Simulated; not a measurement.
# The energy per atom of Li (bcc)

Aim: the relaxed structure and energy per atom of Li (bcc), a reference for formation energies.

Calculated with an electronic-structure code; plane-wave PAW DFT, PBEsol; relaxation of a reference phase for chemical potentials; PAW set soft_1.

### 1. The starting structure

Symmetry: Im-3m, No. 229, cubic system. The conventional cell has a = 3.509 Å, b = 3.509 Å, c = 3.509 Å, α = 90.00°, β = 90.00°, γ = 90.00°. Nearest to Li lie 8 Li at 3.04 Å.

### 2. Reference phase

Lattice and positions are set free, within the symmetry that the program keeps.

Contents of Li.pbesol/input.yaml:

```yaml
crystal:
  lattice:
    - [-1.75465, 1.75465, 1.75465]
    - [1.75465, -1.75465, 1.75465]
    - [1.75465, 1.75465, -1.75465]
  atoms:
    - { symbol: Li, position: [0.0, 0.0, 0.0] }
basis:
  ecutwfc: 420
  xc_grid: 2
hamiltonian:
  xc: pbesol
  pseudopotentials: { kind: paw, paw: { folder: soft_1 }, xc_functional: pbe }
kpoints:
  mp_grid: { grid: [15, 15, 15] }
scf:
  occupations: { method: fermi_dirac, width: 0.05 }
  max_iter: 150
output:
  forces: true
  stress: true
relax:
  f_tol: 0.01
  max_steps: 60
  cell: {}
checkpoint:
  write: "../Li.pbesol.run"
  compress: false
  write_wavefunctions: false
  write_every: 100000
```

Started as:

```console
$ dft run input.yaml --threads 4 --pin off --max-ram 13189MiB --backend cpu --events-out ev --progress --plain --runs-dir out
```

Numbers of over 12 decimals in the logs are rounded to 6 here.

The log of the run:

```text
[... repeated set-up lines and file paths are left out, and long positions are rounded to six places ...]
Engine: dft, aarch64-unknown-linux-gnu
Pseudopotentials: kind: paw
Pseudopotential: Li, paw, valence charge 3, recommended cutoff 420 eV (normal), soft_1/Li.paw
Functional definition: PBEsol
  exchange = pbesol_x
  correlation = pbesol_c
Crystal: 1 atoms, lattice volume = 21.609 Å³
Basis set: ecut = 420 eV, 429 PW (Γ), exchange–correlation on 48×48×48 points (8 copies of the dense FFT grid, shifted against one another)
Bands: 6, of which v1, the nominal top of the filled ones, is band 2 counted from 1 (1 counted from 0)
Symmetry: 48 space group operations
Space group: Im-3m (ITA 229), of the structure as read, at distance tolerance 2.8e-5 Å
k-points: 120 of 3375
Non-local potential: Li, projectors of the file, l = 0: 3, l = 1: 2, l = 2: 1
PAW form: soft (Blöchl's): semilocal exchange-correlation on the pseudo side does not see the compensation charge
PAW one-centre angular grid: Li, 110 points (default); XC on 64 Gauss nodes
Initial density: superposition of atomic densities (chi_scale 0.1, normalization cell)
Initial wavefunctions: pseudopotential atomic-orbital guess
Functional: x = pbesol(κ = 0.804, μ = 0.123457), c = pbesol(β = 0.046)
SCF iter   1: F=—  HF=-203.000533 eV  |F-HF|=—  |Δ(HF+E_count)|=         —  Δρ=3.86e-3  dr2=3.67e-3  ethr=3.10e-3  ⟨swp⟩=4.1  Hψ=5497  notcnv=0
preconditioner: auto → none  [metal: Δε(μ)=0.083 eV  Ē_g=10.261 eV  σ=0.050 eV  W_gap=0.36  n_scr=0 (ndim 8)  ℏωp=8.0 eV  f_vac=0.000  D(μ)=0.55/eV (n_scr^D=0)]
SCF iter   2: F=—  HF=-202.996008 eV  |F-HF|=—  |Δ(HF+E_count)|=   4.52e-3  Δρ=1.73e-3  dr2=8.33e-4  ethr=1.22e-4  ⟨swp⟩=2.1  Hψ=1979  notcnv=0  defer=12
SCF iter   3: F=—  HF=-202.995640 eV  |F-HF|=—  |Δ(HF+E_count)|=   3.69e-4  Δρ=1.61e-4  dr2=3.10e-6  ethr=2.78e-5  ⟨swp⟩=2.0  Hψ=1066  notcnv=0  defer=14
SCF iter   4: F=—  HF=-202.995645 eV  |F-HF|=—  |Δ(HF+E_count)|=   4.84e-6  Δρ=9.18e-6  dr2=9.78e-9  ethr=3.33e-9  ⟨swp⟩=3.5  Hψ=1495  notcnv=0
SCF iter   5: F=-202.995645 eV  HF=-202.995645 eV  |F-HF|=1.28e-10  |Δ(HF+E_count)|=   1.03e-8  Δρ=6.59e-7  dr2=4.64e-11  ethr=3.26e-10  ⟨swp⟩=1.0  Hψ=1942  notcnv=0
SCF 1 converged in 5 iterations: F = -202.995645 eV  dr2 = 4.64e-11
  greatest PAW one-centre occupation: 0.999 electrons in one spin orbital (limit 2), on the Li atom at site 0 (counted from 0), in its partial waves of l = 0
relax step   1: F+E_penalty+E_count = -202.99564475 eV  Δ(F+E_penalty+E_count) = +0.000e0 eV  max|allowed force component| = 0.000e0 eV/Å  Δτ_max = 0.0000 Å  P = -0.802 GPa  Ω = 21.609 Å³  (5 SCF iters, dr2 threshold 1.00e-7 eV, accepted)
[... the SCF cycles and remarks between the steps are left out from here to the last step ...]
relax step   2: F+E_penalty+E_count = -202.99800913 eV  Δ(F+E_penalty+E_count) = -2.364e-3 eV  max|allowed force component| = 0.000e0 eV/Å  Δτ_max = 0.0000 Å  P = -0.488 GPa  Ω = 21.026 Å³  energy of the carried Pulay correction = +5.357e-6 eV  (3 SCF iters, dr2 threshold 1.00e-7 eV, accepted)
relax step   3: F+E_penalty+E_count = -202.99923877 eV  Δ(F+E_penalty+E_count) = -1.230e-3 eV  max|allowed force component| = 0.000e0 eV/Å  Δτ_max = 0.0000 Å  P = +0.042 GPa  Ω = 20.178 Å³  energy of the carried Pulay correction = +1.360e-5 eV  (3 SCF iters, dr2 threshold 1.00e-7 eV, accepted)
Basis set: ecut = 420 eV, 381 PW (Γ), exchange–correlation on 40×40×40 points (8 copies of the dense FFT grid, shifted against one another)
Initial wavefunctions: pseudopotential atomic-orbital guess (no wavefunctions were taken with the density)
iter 1 solved again at ethr=6.91e-10 eV; its pass at ethr=3.10e-3 eV (dr2=2.07e-8 eV) is discarded
SCF iter   1: F=—  HF=-202.999219 eV  |F-HF|=—  |Δ(HF+E_count)|=         —  Δρ=5.00e-6  dr2=3.93e-10  ethr=6.91e-10  ⟨swp⟩=3.2  Hψ=7835  notcnv=0
SCF iter   2: F=—  HF=-202.999219 eV  |F-HF|=—  |Δ(HF+E_count)|=   1.01e-8  Δρ=2.51e-6  dr2=1.09e-10  ethr=1.31e-11  ⟨swp⟩=2.0  Hψ=906  notcnv=0
SCF iter   3: F=-202.999219 eV  HF=-202.999219 eV  |F-HF|=5.43e-12  |Δ(HF+E_count)|=  1.23e-10  Δρ=2.75e-7  dr2=3.39e-12  ethr=1.00e-12  ⟨swp⟩=2.5  Hψ=2254  notcnv=0
SCF 4 converged in 3 iterations: F = -202.999219 eV  dr2 = 3.39e-12
relax step   4: F+E_penalty+E_count = -202.99921935 eV  Δ(F+E_penalty+E_count) = +1.942e-5 eV  max|allowed force component| = 0.000e0 eV/Å  Δτ_max = 0.0000 Å  P = +0.043 GPa  Ω = 20.178 Å³  stress off target by 4.33e-2 GPa  SCF on the basis re-selected at this cell (its energy is not comparable with the rows above)  (3 SCF iters)
basis re-selected at this cell: Δ(F+E_penalty+E_count) = +1.942e-5 eV, ΔP = +0.001 GPa vs the last step (what re-selecting the basis moved, of the pressure what is left beyond the Pulay correction that the steps carried, after the strain that the cell walked [...]
SCF converged after 3 iterations
Free energy (F): -202.999219 eV
Harris-Foulkes:  -202.999219 eV  (|F-HF|=5.43e-12)
Internal energy: -202.994803 eV  (E = F + TS)
E sigma→0 (E₀):  -202.997011 eV
Entropy (-TS):   -0.004416 eV (-4.416 meV/atom)
Fermi energy:    1.061760 eV
--- Per-component energies (eV) ---
  E_band       = -90.151323
  E_kinetic    = 15.635025
  E_local      = -139.715325  (includes V_loc(G=0)·N_el)
  E_nonlocal   = -19.707213
  E_hartree    = 40.206581
  E_xc         = -8.120808
  E_vxc        = -10.528408  (∫ρ·V_xc dr)
  E_paw        = -22.544008  (= ΣΔE_a)
  E_vpaw       = -16.248839  (= ΣTr[D̂ρ^β])
  E_aug_tail   = 0.000253  (compensation charges beyond the density's cutoff)
  E_ewald      = -68.749308
  E_smearing   = -0.004416  (= −TS)
  E_closure    = -0.000000  (closes the sum)
  Σ components = -202.999219   (vs F -202.999219, Δ=0.00e0)
--- Forces (eV/Å), atoms counted from 1 ---
  atom   1  Li     0.00000000     0.00000000     0.00000000
  max |Σ_I F_I| component: 5.39e-33 eV/Å
--- Stress (GPa, compression-positive) ---
        0.043293      -0.000000      -0.000000
       -0.000000       0.043293       0.000000
        0.000000       0.000000       0.043293
  P = ⅓ Tr σ = 0.0433 GPa (0.433 kbar)
--- Relaxed structure (3 steps of the walk, 3 accepted, 1 SCFs on fresh bases) ---
  F+E_penalty+E_count = -202.99921935 eV   max|allowed force component| = 0.000e0 eV/Å   (the final SCF, on the basis selected at the relaxed cell)
  cell:  # Å, volume = 20.1784 Å³
    - [-1.715047, 1.715047, 1.715047]
    - [1.715047, -1.715047, 1.715047]
    - [1.715047, 1.715047, -1.715047]
  atoms:
    - { symbol: Li, position: [0.0, 0.0, 0.0] }
```

Run time: 1.2 s. Hardware: 4 threads of Arm Neoverse V1, shared host; peak memory 0.27 GiB; 4 s of CPU time.

Step by step:

```
step  energy less that of the first step (eV)  largest force component (eV/Å)  pressure (GPa)  volume (Å³)
   1                                   0.0000                          0.0000           -0.80        21.61
   2                                  -0.0024                          0.0000           -0.49        21.03
   3                                  -0.0036                          0.0000            0.04        20.18
  4*                                  -0.0036                          0.0000            0.04        20.18
```

Relaxation steps marked * repeat the geometry before them on a plane-wave basis chosen anew for their cell, so energy and pressure can jump there.

```
conventional cell, symmetrised  before  after  change
                         a (Å)   3.509  3.430  -2.3 %
                         b (Å)   3.509  3.430  -2.3 %
                         c (Å)   3.509  3.430  -2.3 %
              volume (Å³/atom)   21.61  20.18  -6.6 %
```

Final coordinates:

```xyz
1
Lattice="-1.7150 1.7150 1.7150 1.7150 -1.7150 1.7150 1.7150 1.7150 -1.7150" Properties=species:S:1:pos:R:3 pbc="T T T"
Li    0.0000    0.0000    0.0000
```

This step gave:

| Property | Result |
| --- | --- |
| energy per atom on the program's zero | -202.9970 eV |

The relaxation ends with a pressure of 0.04 GPa.

### 3. Results

* volume per atom, start and end: 21.61 and 20.18 Å³
* cell vectors at the end, lengths: 2.971, 2.971, 2.971 Å

What this shows: The cell shrank by 6.6 % in volume. The energy per atom is on the program's own zero and has a meaning only in differences between runs alike.

[Logs are printed without paths, hosts, clocks, repeated set-up lines and the standing remarks that a program may print on its own settings, such as how far it seeks lower states.]

[Elemental Th, Pa, Ac and Ra were run at their measured lattice, without relaxation.]

[Hosts, paths, dates, database ids (printed as entryN), source tags and the programs' standing remarks are cut or masked in the printed files.]
